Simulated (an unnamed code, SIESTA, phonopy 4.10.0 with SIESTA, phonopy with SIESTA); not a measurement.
# NaCl (Fm-3m): what a setting does to phonons from forces, part 2 of 3

Aim: how the phonons of NaCl (Fm-3m) from displaced cells move with one setting.

unnamed code; DFT PBEsol, scalar-relativistic, plane waves, PAW (first level; the others are named where they enter).

So far, highest optical zone-centre mode (no LO-TO term) (cm⁻¹): step 5 (linear response in the unnamed code) 166.

The database entry behind the starting cell differs from later determinations by our own check (an axis about 0.4 % short against later determinations), so it need not match the best structure at ambient conditions.

### 6. Displaced cells, energy shift 0.001 Ry

At the zone centre all cells move alike, so single atoms of the unit cell are moved, by 0.02 Å along the few directions that symmetry leaves unlike. Strictly confined atomic orbitals (SZ) keep the basis small; forces then carry an error of the basis and a ripple from the real-space grid.

This step: DFT PBEsol, numerical atomic orbitals (SZ), PseudoDojo norm-conserving pseudopotentials converted to PSML (SIESTA 5.4.2).

forces.py

```python
import os
import numpy as np
from ase.io import read, write
from ase.units import Rydberg
from ase.calculators.siesta import Siesta
from ase.calculators.siesta.parameters import Species
from glob import glob

def calculator(label):
    return Siesta(label='siesta', directory=label, command='mpirun -n 2 siesta < PREFIX.fdf > PREFIX.out', xc='PBEsol', basis_set='SZ',
                  energy_shift=0.001 * Rydberg, mesh_cutoff=800 * Rydberg, spin='non-polarized', pseudo_path=os.path.abspath('pseudo'), symlink_pseudos=True,
                  species=[Species(symbol=e, basis_set='SZ', pseudopotential=e + '.psml') for e in ['Na', 'Cl']],
                  fdf_arguments={'kgrid.MonkhorstPack': ['8 0 0 0.0', '0 8 0 0.0', '0 0 8 0.0'], 'SCF.DM.Tolerance': 1e-6, 'MaxSCFIterations': 200, 'SCF.MustConverge': True,
                                 'ElectronicTemperature': '0.01 eV', 'SCF.Mixer.Weight': 0.2, 'SCF.Mixer.History': 8, 'Diag.ParallelOverK': True,
                                 'Grid.CellSampling': ['0.5 0.5 0.0', '0.5 0.0 0.5', '0.0 0.5 0.5']})

forces = []
for name in sorted(glob('POSCAR-*')):
    atoms = read(name, format='vasp')
    atoms.calc = calculator(name.replace('POSCAR', 'disp'))
    forces.append(atoms.get_forces())
    print(name, 'energy', round(atoms.get_potential_energy(), 6), 'eV  largest force', round(float(abs(forces[-1]).max()), 5), 'eV/A', flush=True)
np.save('forces.npy', np.array(forces))
```

POSCAR

```
Na Cl
 1.0000000000000000
    -2.8009752047999998    0.0000000000000000    2.8009752047999998
     0.0000000000000000    2.8009752047999998    2.8009752047999998
    -2.8009752047999998    2.8009752047999998    0.0000000000000000
 Na  Cl 
   1   1
Direct
 -0.0000000000000000  0.0000000000000000 -0.0000000000000000
  0.4999999999999999  0.4999999999999999  0.4999999999999998
```

displace.py

```python
import phonopy
from phonopy.interface.calculator import read_crystal_structure, write_supercells_with_displacements

cell, info = read_crystal_structure('POSCAR', interface_mode='vasp')
ph = phonopy.Phonopy(cell, supercell_matrix=[1, 1, 1], primitive_matrix='P')
ph.generate_displacements(distance=0.02)
write_supercells_with_displacements('vasp', ph.supercell, ph.supercells_with_displacements)
ph.save('phonopy_disp.yaml')
print(len(ph.supercells_with_displacements), 'displaced supercells of', len(ph.supercell), 'atoms')
```

Run with:

```bash
$ python displace.py
$ python forces.py
```

The log of the run:

```text
POSCAR-001 energy -1689.539844 eV  largest force 0.02337 eV/A
POSCAR-002 energy -1689.539869 eV  largest force 0.02224 eV/A
```

Hardware: 2 MPI ranks of AMD EPYC 7R13 (Zen 3), shared host.

Worked out from the results:

```yaml
net_force_left_over_by_displaced_cell: 0.00115, 2.00e-5 eV/Å
```

The largest force components lie between 0.022 and 0.023 eV/Å.

### 7. Force constants by phonopy, energy shift 0.001 Ry

Forces over shifts give the constants, symmetry fills in the rest, and the drift of the forces is removed so that the acoustic modes vanish at Γ.

phonons.py

```python
import numpy as np
import phonopy

ph = phonopy.load('phonopy_disp.yaml', produce_fc=False, is_nac=False)
f = np.load('forces.npy')
ph.forces = f - f.mean(axis=1, keepdims=True)
ph.produce_force_constants()
ph.symmetrize_force_constants()
ph.run_qpoints([[0, 0, 0]])
print('THz', np.round(ph.qpoints.frequencies[0], 3))
ph.set_irreps([0, 0, 0], degeneracy_tolerance=0.05)
ph.show_irreps()
```

Run with:

```bash
$ python phonons.py
```

The log of the run:

```text
THz [-0.     0.     0.     5.282  5.282  5.282]

-------------------------------
  Irreducible representations
-------------------------------
q-point: [0. 0. 0.]
Point group: m-3m
Point group at q-point: m-3m

Original rotation matrices:

     1         2         3         4         5         6
 --------  --------  --------  --------  --------  --------
  1  0  0  -1  0  0   1  1  1  -1 -1 -1   0  1  0   0 -1  0
  0  1  0   0 -1  0   0  0 -1   0  0  1   1  0  0  -1  0  0
  0  0  1   0  0 -1  -1  0  0   1  0  0  -1 -1 -1   1  1  1

     7         8         9        10        11        12
 --------  --------  --------  --------  --------  --------
  0  0 -1   0  0  1   0  0  1   0  0 -1  -1  0  0   1  0  0
  1  1  1  -1 -1 -1  -1 -1 -1   1  1  1   0 -1  0   0  1  0
  0 -1  0   0  1  0   1  0  0  -1  0  0   1  1  1  -1 -1 -1

    13        14        15        16        17        18
 --------  --------  --------  --------  --------  --------
 -1 -1 -1   1  1  1   0 -1  0   0  1  0   0  0  1   0  0 -1
  0  0  1   0  0 -1  -1  0  0   1  0  0   0  1  0   0 -1  0
  0  1  0   0 -1  0   0  0 -1   0  0  1  -1 -1 -1   1  1  1

    19        20        21        22        23        24
 --------  --------  --------  --------  --------  --------
 -1  0  0   1  0  0  -1 -1 -1   1  1  1   0 -1  0   0  1  0
  0  0 -1   0  0  1   1  0  0  -1  0  0   1  1  1  -1 -1 -1
  0 -1  0   0  1  0   0  0  1   0  0 -1  -1  0  0   1  0  0

    25        26        27        28        29        30
 --------  --------  --------  --------  --------  --------
  1  0  0  -1  0  0   1  1  1  -1 -1 -1   0  1  0   0 -1  0
 -1 -1 -1   1  1  1   0 -1  0   0  1  0   0  0  1   0  0 -1
  0  1  0   0 -1  0   0  0 -1   0  0  1   1  0  0  -1  0  0

    31        32        33        34        35        36
 --------  --------  --------  --------  --------  --------
  0  0 -1   0  0  1  -1 -1 -1   1  1  1   0 -1  0   0  1  0
[...]
37        38        39        40        41        42
 --------  --------  --------  --------  --------  --------
[...]
43        44        45        46        47        48
 --------  --------  --------  --------  --------  --------
[...]
Transformation matrix:

-0.500  0.000 -0.500
 0.000  0.500  0.500
 0.500  0.500  0.000

Rotation matrices after transformation matrix:

     E         i        C4        S4       C4^2       sgh
 --------  --------  --------  --------  --------  --------
[...]
C4        S4       C4^2       sgh       C2        sgd
 --------  --------  --------  --------  --------  --------
[...]
C4^2       sgh       C2        sgd       C3        S6
 --------  --------  --------  --------  --------  --------
[...]
C2        sgd       C3        S6        C4        S4
 --------  --------  --------  --------  --------  --------
[...]
C3        S6        C2        sgd       C3        S6
 --------  --------  --------  --------  --------  --------
[...]
C4        S4        C3        S6        C4        S4
 --------  --------  --------  --------  --------  --------
[...]
0  1  0   0 -1  0   0  0  1   0  0 -1   0  0  1   0  0 -1
  1  0  0  -1  0  0   1  0  0  -1  0  0   0 -1  0   0  1  0

    C3        S6        C2        sgd       C3        S6
 --------  --------  --------  --------  --------  --------
  0 -1  0   0  1  0  -1  0  0   1  0  0   0 -1  0   0  1  0
  0  0  1   0  0 -1   0  0  1   0  0 -1   0  0 -1   0  0  1
 -1  0  0   1  0  0   0  1  0   0 -1  0   1  0  0  -1  0  0

    C2        sgd       C3        S6        C4        S4
 --------  --------  --------  --------  --------  --------
 -1  0  0   1  0  0   0  1  0   0 -1  0   1  0  0  -1  0  0
  0  0 -1   0  0  1   0  0 -1   0  0  1   0  0 -1   0  0  1
  0 -1  0   0  1  0  -1  0  0   1  0  0   0  1  0   0 -1  0

Character table:

  1 (  -0.000): T1u
    ( 3,   0.0) ( 3, 180.0) ( 1,   0.0) ( 1, 180.0) ( 1, 180.0) ( 1,   0.0)
    ( 1,   0.0) ( 1, 180.0) ( 1, 180.0) ( 1,   0.0) ( 1, 180.0) ( 1,   0.0)
    ( 1, 180.0) ( 1,   0.0) ( 1, 180.0) ( 1,   0.0) ( 0,   0.0) ( 0,   0.0)
    ( 1, 180.0) ( 1,   0.0) ( 0,   0.0) ( 0,   0.0) ( 1,   0.0) ( 1, 180.0)
    ( 0,   0.0) ( 0,   0.0) ( 1, 180.0) ( 1,   0.0) ( 0,   0.0) ( 0,   0.0)
    ( 1,   0.0) ( 1, 180.0) ( 0,   0.0) ( 0,   0.0) ( 1,   0.0) ( 1, 180.0)
    ( 0,   0.0) ( 0,   0.0) ( 1, 180.0) ( 1,   0.0) ( 0,   0.0) ( 0,   0.0)
    ( 1, 180.0) ( 1,   0.0) ( 0,   0.0) ( 0,   0.0) ( 1,   0.0) ( 1, 180.0)

  4 (   5.282): T1u
    ( 3,   0.0) ( 3, 180.0) ( 1,   0.0) ( 1, 180.0) ( 1, 180.0) ( 1,   0.0)
    ( 1,   0.0) ( 1, 180.0) ( 1, 180.0) ( 1,   0.0) ( 1, 180.0) ( 1,   0.0)
    ( 1, 180.0) ( 1,   0.0) ( 1, 180.0) ( 1,   0.0) ( 0,   0.0) ( 0,   0.0)
    ( 1, 180.0) ( 1,   0.0) ( 0,   0.0) ( 0,   0.0) ( 1,   0.0) ( 1, 180.0)
    ( 0,   0.0) ( 0,   0.0) ( 1, 180.0) ( 1,   0.0) ( 0,   0.0) ( 0,   0.0)
    ( 1,   0.0) ( 1, 180.0) ( 0,   0.0) ( 0,   0.0) ( 1,   0.0) ( 1, 180.0)
    ( 0,   0.0) ( 0,   0.0) ( 1, 180.0) ( 1,   0.0) ( 0,   0.0) ( 0,   0.0)
    ( 1, 180.0) ( 1,   0.0) ( 0,   0.0) ( 0,   0.0) ( 1,   0.0) ( 1, 180.0)
```

Worked out from the results:

```
highest optical zone-centre mode (no LO-TO term) : 176.2 cm⁻¹
lowest optical zone-centre mode                  : 176.2 cm⁻¹
```

No LO-TO term; unit eigenvectors of the mass-weighted matrix. The modes at Γ (shares of kinetic energy by element, %):

| mode | frequency (cm⁻¹) | symmetry | Na % | Cl % |
| --- | --- | --- | --- | --- |
| 1 | 0.0 | T1u | 39 | 61 |
| 2 | 0.0 | T1u | 39 | 61 |
| 3 | 0.0 | T1u | 39 | 61 |
| 4 | 176.2 | T1u | 61 | 39 |
| 5 | 176.2 | T1u | 61 | 39 |
| 6 | 176.2 | T1u | 61 | 39 |

The highest optical mode goes from 166 cm⁻¹ in the first run to 176 cm⁻¹ in the same cell.

### 8. The two compared: unnamed-code PBEsol and SIESTA PBEsol SZ, shift 0.001 Ry

Both runs label their modes, so like is set beside like.

Worked out from the results:

| Property | Result |
| --- | --- |
| root-mean-square difference | 9.8 cm⁻¹ |
| largest difference | 9.8 cm⁻¹ |

Optical modes, paired by symmetry label. Frequencies side by side, by row:

| q (reciprocal lattice) | mode | unnamed-code PBEsol (cm⁻¹) | SIESTA PBEsol SZ, shift 0.001 Ry (cm⁻¹) |
| --- | --- | --- | --- |
| 0 0 0 | 4 | 166.4 | 176.2 |
| 0 0 0 | 5 | 166.4 | 176.2 |
| 0 0 0 | 6 | 166.4 | 176.2 |

The largest difference on the solved modes is 9.8 cm⁻¹, 5.9 % of the first level's highest frequency, on a mode that goes from 166 to 176 cm⁻¹.

### 9. Displaced cells, energy shift 0.005 Ry

The energy shift sets how far the orbitals reach: a small one means longer, softer and dearer orbitals.

Changes to forces.py since step 6:

```diff
@@ -10,3 +10,3 @@
     return Siesta(label='siesta', directory=label, command='mpirun -n 2 siesta < PREFIX.fdf > PREFIX.out', xc='PBEsol', basis_set='SZ',
-                  energy_shift=0.001 * Rydberg, mesh_cutoff=800 * Rydberg, spin='non-polarized', pseudo_path=os.path.abspath('pseudo'), symlink_pseudos=True,
+                  energy_shift=0.005 * Rydberg, mesh_cutoff=800 * Rydberg, spin='non-polarized', pseudo_path=os.path.abspath('pseudo'), symlink_pseudos=True,
                   species=[Species(symbol=e, basis_set='SZ', pseudopotential=e + '.psml') for e in ['Na', 'Cl']],
```

POSCAR is that of step 6.

displace.py is that of step 6.

Run with:

```bash
$ python displace.py
$ python forces.py
```

The log of the run:

```text
POSCAR-001 energy -1688.788975 eV  largest force 0.02238 eV/A
POSCAR-002 energy -1688.789005 eV  largest force 0.02092 eV/A
```

The largest force components lie between 0.021 and 0.022 eV/Å.

### 10. Force constants by phonopy, energy shift 0.005 Ry

phonons.py is that of step 7.

Run with:

```bash
$ python phonons.py
```

The log of the run:

```text
THz [-0.     0.     0.     5.133  5.133  5.133]

-------------------------------
  Irreducible representations
-------------------------------
q-point: [0. 0. 0.]
Point group: m-3m
Point group at q-point: m-3m

Original rotation matrices:

     1         2         3         4         5         6
 --------  --------  --------  --------  --------  --------
  1  0  0  -1  0  0   1  1  1  -1 -1 -1   0  1  0   0 -1  0
  0  1  0   0 -1  0   0  0 -1   0  0  1   1  0  0  -1  0  0
  0  0  1   0  0 -1  -1  0  0   1  0  0  -1 -1 -1   1  1  1

     7         8         9        10        11        12
 --------  --------  --------  --------  --------  --------
[...]
13        14        15        16        17        18
 --------  --------  --------  --------  --------  --------
[...]
37        38        39        40        41        42
[...]
43        44        45        46        47        48
[...]
Transformation matrix:

-0.500  0.000 -0.500
 0.000  0.500  0.500
 0.500  0.500  0.000

[...]
C4        S4       C4^2       sgh       C2        sgd
[...]
C4^2       sgh       C2        sgd       C3        S6
[...]
C2        sgd       C3        S6        C4        S4
[...]
C3        S6        C2        sgd       C3        S6
[...]
C4        S4        C3        S6        C4        S4
[...]
C3        S6        C2        sgd       C3        S6
 --------  --------  --------  --------  --------  --------
[...]
C2        sgd       C3        S6        C4        S4
 --------  --------  --------  --------  --------  --------
[...]
0  0 -1   0  0  1   0  0 -1   0  0  1   0  0 -1   0  0  1
  0 -1  0   0  1  0  -1  0  0   1  0  0   0  1  0   0 -1  0

Character table:

  1 (   0.000): T1u
    ( 3,   0.0) ( 3, 180.0) ( 1,   0.0) ( 1, 180.0) ( 1, 180.0) ( 1,   0.0)
    ( 1,   0.0) ( 1, 180.0) ( 1, 180.0) ( 1,   0.0) ( 1, 180.0) ( 1,   0.0)
    ( 1, 180.0) ( 1,   0.0) ( 1, 180.0) ( 1,   0.0) ( 0,   0.0) ( 0,   0.0)
[...]
4 (   5.133): T1u
[...]
( 0,   0.0) ( 0,   0.0) ( 1, 180.0) ( 1,   0.0) ( 0,   0.0) ( 0,   0.0)
    ( 1, 180.0) ( 1,   0.0) ( 0,   0.0) ( 0,   0.0) ( 1,   0.0) ( 1, 180.0)
```

The highest optical mode goes from 166 cm⁻¹ in the first run to 171 cm⁻¹ in the same cell.

### 11. Side by side: unnamed-code PBEsol and SIESTA PBEsol SZ, shift 0.005 Ry

Numbers from this step:

- root-mean-square difference: 4.8 cm⁻¹
- largest difference: 4.8 cm⁻¹

Optical modes, paired by symmetry label. Frequencies side by side, by row:

| q (reciprocal lattice) | mode | unnamed-code PBEsol (cm⁻¹) | SIESTA PBEsol SZ, shift 0.005 Ry (cm⁻¹) |
| --- | --- | --- | --- |
| 0 0 0 | 4 | 166.4 | 171.2 |
| 0 0 0 | 5 | 166.4 | 171.2 |
| 0 0 0 | 6 | 166.4 | 171.2 |

The largest difference on the solved modes is 4.8 cm⁻¹, 2.9 % of the first level's highest frequency, on a mode that goes from 166 to 171 cm⁻¹.

### 12. Displaced cells, energy shift 0.01 Ry

Changes to forces.py since step 9:

```diff
@@ -10,3 +10,3 @@
     return Siesta(label='siesta', directory=label, command='mpirun -n 2 siesta < PREFIX.fdf > PREFIX.out', xc='PBEsol', basis_set='SZ',
-                  energy_shift=0.005 * Rydberg, mesh_cutoff=800 * Rydberg, spin='non-polarized', pseudo_path=os.path.abspath('pseudo'), symlink_pseudos=True,
+                  energy_shift=0.01 * Rydberg, mesh_cutoff=800 * Rydberg, spin='non-polarized', pseudo_path=os.path.abspath('pseudo'), symlink_pseudos=True,
                   species=[Species(symbol=e, basis_set='SZ', pseudopotential=e + '.psml') for e in ['Na', 'Cl']],
```

POSCAR is that of step 9.

displace.py is that of step 9.

Run with:

```bash
$ python displace.py
$ python forces.py
```

The log of the run:

```text
POSCAR-001 energy -1687.693921 eV  largest force 0.02219 eV/A
POSCAR-002 energy -1687.693952 eV  largest force 0.02051 eV/A
```

The largest force components lie between 0.021 and 0.022 eV/Å.

### 13. Force constants by phonopy, energy shift 0.01 Ry

phonons.py is that of step 10.

Run with:

```bash
$ python phonons.py
```

The log of the run:

```text
THz [-0.     0.     0.     5.086  5.086  5.086]

-------------------------------
  Irreducible representations
-------------------------------
q-point: [0. 0. 0.]
Point group: m-3m
Point group at q-point: m-3m

Original rotation matrices:

     1         2         3         4         5         6
 --------  --------  --------  --------  --------  --------
  1  0  0  -1  0  0   1  1  1  -1 -1 -1   0  1  0   0 -1  0
  0  1  0   0 -1  0   0  0 -1   0  0  1   1  0  0  -1  0  0
  0  0  1   0  0 -1  -1  0  0   1  0  0  -1 -1 -1   1  1  1

     7         8         9        10        11        12
 --------  --------  --------  --------  --------  --------
[...]
13        14        15        16        17        18
 --------  --------  --------  --------  --------  --------
[...]
37        38        39        40        41        42
[...]
43        44        45        46        47        48
[...]
Transformation matrix:

-0.500  0.000 -0.500
 0.000  0.500  0.500
 0.500  0.500  0.000

[...]
C4        S4       C4^2       sgh       C2        sgd
[...]
C4^2       sgh       C2        sgd       C3        S6
[...]
C2        sgd       C3        S6        C4        S4
[...]
C3        S6        C2        sgd       C3        S6
[...]
C4        S4        C3        S6        C4        S4
[...]
C3        S6        C2        sgd       C3        S6
 --------  --------  --------  --------  --------  --------
[...]
C2        sgd       C3        S6        C4        S4
 --------  --------  --------  --------  --------  --------
[...]
0  0 -1   0  0  1   0  0 -1   0  0  1   0  0 -1   0  0  1
  0 -1  0   0  1  0  -1  0  0   1  0  0   0  1  0   0 -1  0

Character table:

  1 (  -0.000): T1u
    ( 3,   0.0) ( 3, 180.0) ( 1,   0.0) ( 1, 180.0) ( 1, 180.0) ( 1,   0.0)
    ( 1,   0.0) ( 1, 180.0) ( 1, 180.0) ( 1,   0.0) ( 1, 180.0) ( 1,   0.0)
    ( 1, 180.0) ( 1,   0.0) ( 1, 180.0) ( 1,   0.0) ( 0,   0.0) ( 0,   0.0)
[...]
4 (   5.086): T1u
[...]
( 0,   0.0) ( 0,   0.0) ( 1, 180.0) ( 1,   0.0) ( 0,   0.0) ( 0,   0.0)
    ( 1, 180.0) ( 1,   0.0) ( 0,   0.0) ( 0,   0.0) ( 1,   0.0) ( 1, 180.0)
```

The highest optical mode goes from 166 cm⁻¹ in the first run to 170 cm⁻¹ in the same cell.

### 14. Side by side: unnamed-code PBEsol and SIESTA PBEsol SZ, shift 0.01 Ry

Numbers from this step:

| Quantity | Value |
| --- | --- |
| root-mean-square difference | 3.3 cm⁻¹ |
| largest difference | 3.3 cm⁻¹ |

Optical modes, paired by symmetry label. Frequencies side by side, by row:

| q (reciprocal lattice) | mode | unnamed-code PBEsol (cm⁻¹) | SIESTA PBEsol SZ, shift 0.01 Ry (cm⁻¹) |
| --- | --- | --- | --- |
| 0 0 0 | 4 | 166.4 | 169.7 |
| 0 0 0 | 5 | 166.4 | 169.7 |
| 0 0 0 | 6 | 166.4 | 169.7 |

The largest difference on the solved modes is 3.3 cm⁻¹, 2.0 % of the first level's highest frequency, on a mode that goes from 166 to 170 cm⁻¹.

### 15. Displaced cells, energy shift 0.02 Ry

Changes to forces.py since step 12:

```diff
@@ -10,3 +10,3 @@
     return Siesta(label='siesta', directory=label, command='mpirun -n 2 siesta < PREFIX.fdf > PREFIX.out', xc='PBEsol', basis_set='SZ',
-                  energy_shift=0.01 * Rydberg, mesh_cutoff=800 * Rydberg, spin='non-polarized', pseudo_path=os.path.abspath('pseudo'), symlink_pseudos=True,
+                  energy_shift=0.02 * Rydberg, mesh_cutoff=800 * Rydberg, spin='non-polarized', pseudo_path=os.path.abspath('pseudo'), symlink_pseudos=True,
                   species=[Species(symbol=e, basis_set='SZ', pseudopotential=e + '.psml') for e in ['Na', 'Cl']],
```

POSCAR is that of step 12.

displace.py is that of step 12.

Run with:

```bash
$ python displace.py
$ python forces.py
```

The log of the run:

```text
POSCAR-001 energy -1685.333855 eV  largest force 0.01644 eV/A
POSCAR-002 energy -1685.333897 eV  largest force 0.01442 eV/A
```

The largest force components lie between 0.014 and 0.016 eV/Å. The forces don't sum to zero: up to 0.0021 eV/Å is left over, a ripple of the grid that the frequencies inherit.

### 16. From forces to phonons, energy shift 0.02 Ry

phonons.py is that of step 13.

Run with:

```bash
$ python phonons.py
```

The log of the run:

```text
THz [-0.     0.     0.     4.298  4.298  4.298]

-------------------------------
  Irreducible representations
-------------------------------
q-point: [0. 0. 0.]
Point group: m-3m
Point group at q-point: m-3m

Original rotation matrices:

     1         2         3         4         5         6
 --------  --------  --------  --------  --------  --------
  1  0  0  -1  0  0   1  1  1  -1 -1 -1   0  1  0   0 -1  0
  0  1  0   0 -1  0   0  0 -1   0  0  1   1  0  0  -1  0  0
  0  0  1   0  0 -1  -1  0  0   1  0  0  -1 -1 -1   1  1  1

     7         8         9        10        11        12
 --------  --------  --------  --------  --------  --------
[...]
13        14        15        16        17        18
 --------  --------  --------  --------  --------  --------
[...]
37        38        39        40        41        42
[...]
43        44        45        46        47        48
[...]
Transformation matrix:

-0.500  0.000 -0.500
 0.000  0.500  0.500
 0.500  0.500  0.000

[...]
C4        S4       C4^2       sgh       C2        sgd
[...]
C4^2       sgh       C2        sgd       C3        S6
[...]
C2        sgd       C3        S6        C4        S4
[...]
C3        S6        C2        sgd       C3        S6
[...]
C4        S4        C3        S6        C4        S4
[...]
C3        S6        C2        sgd       C3        S6
 --------  --------  --------  --------  --------  --------
[...]
C2        sgd       C3        S6        C4        S4
 --------  --------  --------  --------  --------  --------
[...]
0  0 -1   0  0  1   0  0 -1   0  0  1   0  0 -1   0  0  1
  0 -1  0   0  1  0  -1  0  0   1  0  0   0  1  0   0 -1  0

Character table:

  1 (  -0.000): T1u
    ( 3,   0.0) ( 3, 180.0) ( 1,   0.0) ( 1, 180.0) ( 1, 180.0) ( 1,   0.0)
    ( 1,   0.0) ( 1, 180.0) ( 1, 180.0) ( 1,   0.0) ( 1, 180.0) ( 1,   0.0)
    ( 1, 180.0) ( 1,   0.0) ( 1, 180.0) ( 1,   0.0) ( 0,   0.0) ( 0,   0.0)
[...]
4 (   4.298): T1u
[...]
( 0,   0.0) ( 0,   0.0) ( 1, 180.0) ( 1,   0.0) ( 0,   0.0) ( 0,   0.0)
    ( 1, 180.0) ( 1,   0.0) ( 0,   0.0) ( 0,   0.0) ( 1,   0.0) ( 1, 180.0)
```

The highest optical mode goes from 166 cm⁻¹ in the first run to 143 cm⁻¹ in the same cell.

(Part 2 of 3 ends here.)

[Host names and launcher messages were left out of these logs when they were recorded.]

[Logs are printed without paths, hosts, clocks, repeated set-up lines and the standing remarks that a program may print on its own settings, such as how far it seeks lower states.]

[Hosts, paths, dates, database ids (printed as entryN), source tags and the programs' standing remarks are cut or masked in the printed files.]
